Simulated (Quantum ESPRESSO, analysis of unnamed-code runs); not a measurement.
Records of electronic-structure calculations.

## A hop of Be in Be2C (Fm-3m), charge 0 (Quantum ESPRESSO)

The cell holds 47 atoms: 31 Be and 16 C. Cell: a = 7.504 Å, b = 7.504 Å, c = 7.504 Å, α = 109.5°, β = 109.5°, γ = 109.5°. It derives from Be2C (space group Fm-3m). Nearest the centre at fractional (0.125, 0.375, 0.250): C38 at 1.15 Å, Be18 at 1.39 Å, Be21 at 1.46 Å, Be2 at 1.52 Å, C37 at 2.40 Å, C34 at 2.40 Å, Be22 at 2.50 Å, C32 at 2.50 Å.

| Item | Value |
| --- | --- |
| method | Quantum ESPRESSO plane-wave DFT, PBE, SSSP 1.3 efficiency PBE potentials; relaxation of all atoms of a defect supercell (and 1 further level or step) |
| program | Quantum ESPRESSO 7.5 |
| settings of one run | twin task dn-02af277e51c1b63c, cutoff 748.313 eV, 98 bands, potential files Be: be_pbe_v1.4.uspp.F.UPF, C: C.pbe-n-kjpaw_psl.1.0.0.UPF, valence Be: 4.0, C: 4.0 e, potential kinds Be: us, C: paw, k points zone centre |
| cost | 4 runs, 12 min in all on 8 MPI ranks of Arm Neoverse V1, shared host (the runs of this entry) |
| barrier forward | 3.04 eV |
| barrier backward | 3.04 eV |
| end less start | 0.00 eV |
| hop length | 3.02 Å |
| band iterations, as the log counts them | 14 |

The top of the band lies 3.04 eV above the start and 3.04 eV above the end, which are alike in energy and neighbours. With an assumed prefactor of 1e13 per second it gives one hop a second along this one path at about 1180 K; whether such hops link up through the crystal wasn't checked.

**Migration in Be2C (Fm-3m): V_Be hop (3.1 Å), charge −2 (Quantum ESPRESSO)**

The cell holds 47 atoms: 31 Be and 16 C. Cell: a = 7.504 Å, b = 7.504 Å, c = 7.504 Å, α = 109.5°, β = 109.5°, γ = 109.5°. It derives from Be2C (space group Fm-3m). Nearest the centre at fractional (0.125, 0.375, 0.250): C38 at 1.15 Å, Be21 at 1.43 Å, Be18 at 1.43 Å, Be2 at 1.52 Å, C34 at 2.40 Å, C37 at 2.40 Å, C32 at 2.51 Å, C45 at 2.51 Å. The cell carries charge −2.

* method: Quantum ESPRESSO plane-wave DFT, PBE, SSSP 1.3 efficiency PBE potentials; relaxation of all atoms of a defect supercell at fixed charge in a uniform background (and 1 further level or step)
* program: Quantum ESPRESSO 7.5
* settings of one run: twin task dn-02af277e51c1b63c, cutoff 748.313 eV, 99 bands, potential files Be: be_pbe_v1.4.uspp.F.UPF, C: C.pbe-n-kjpaw_psl.1.0.0.UPF, valence Be: 4.0, C: 4.0 e, potential kinds Be: us, C: paw, k points zone centre
* cost: 3 runs, 12 min in all on 8 MPI ranks of Arm Neoverse V1, shared host (the runs of this entry)
* notes: The cell carries charge −2 in a uniform background.
* barrier forward: 2.94 eV (in doubt, see below)
* barrier backward: 2.94 eV
* end less start: 0.00 eV
* hop length: 3.02 Å
* band iterations, as the log counts them: 16

The top of the band lies 2.94 eV above the start and 2.94 eV above the end, which are alike in energy and neighbours. In at least one step between neighbouring images a covalent bond changes partner or an atom goes far. The images sample such a step coarsely, so the top may lie higher.

[Hosts, paths, dates, database ids (printed as entryN), source tags and the programs' standing remarks are cut or masked in the printed files.]
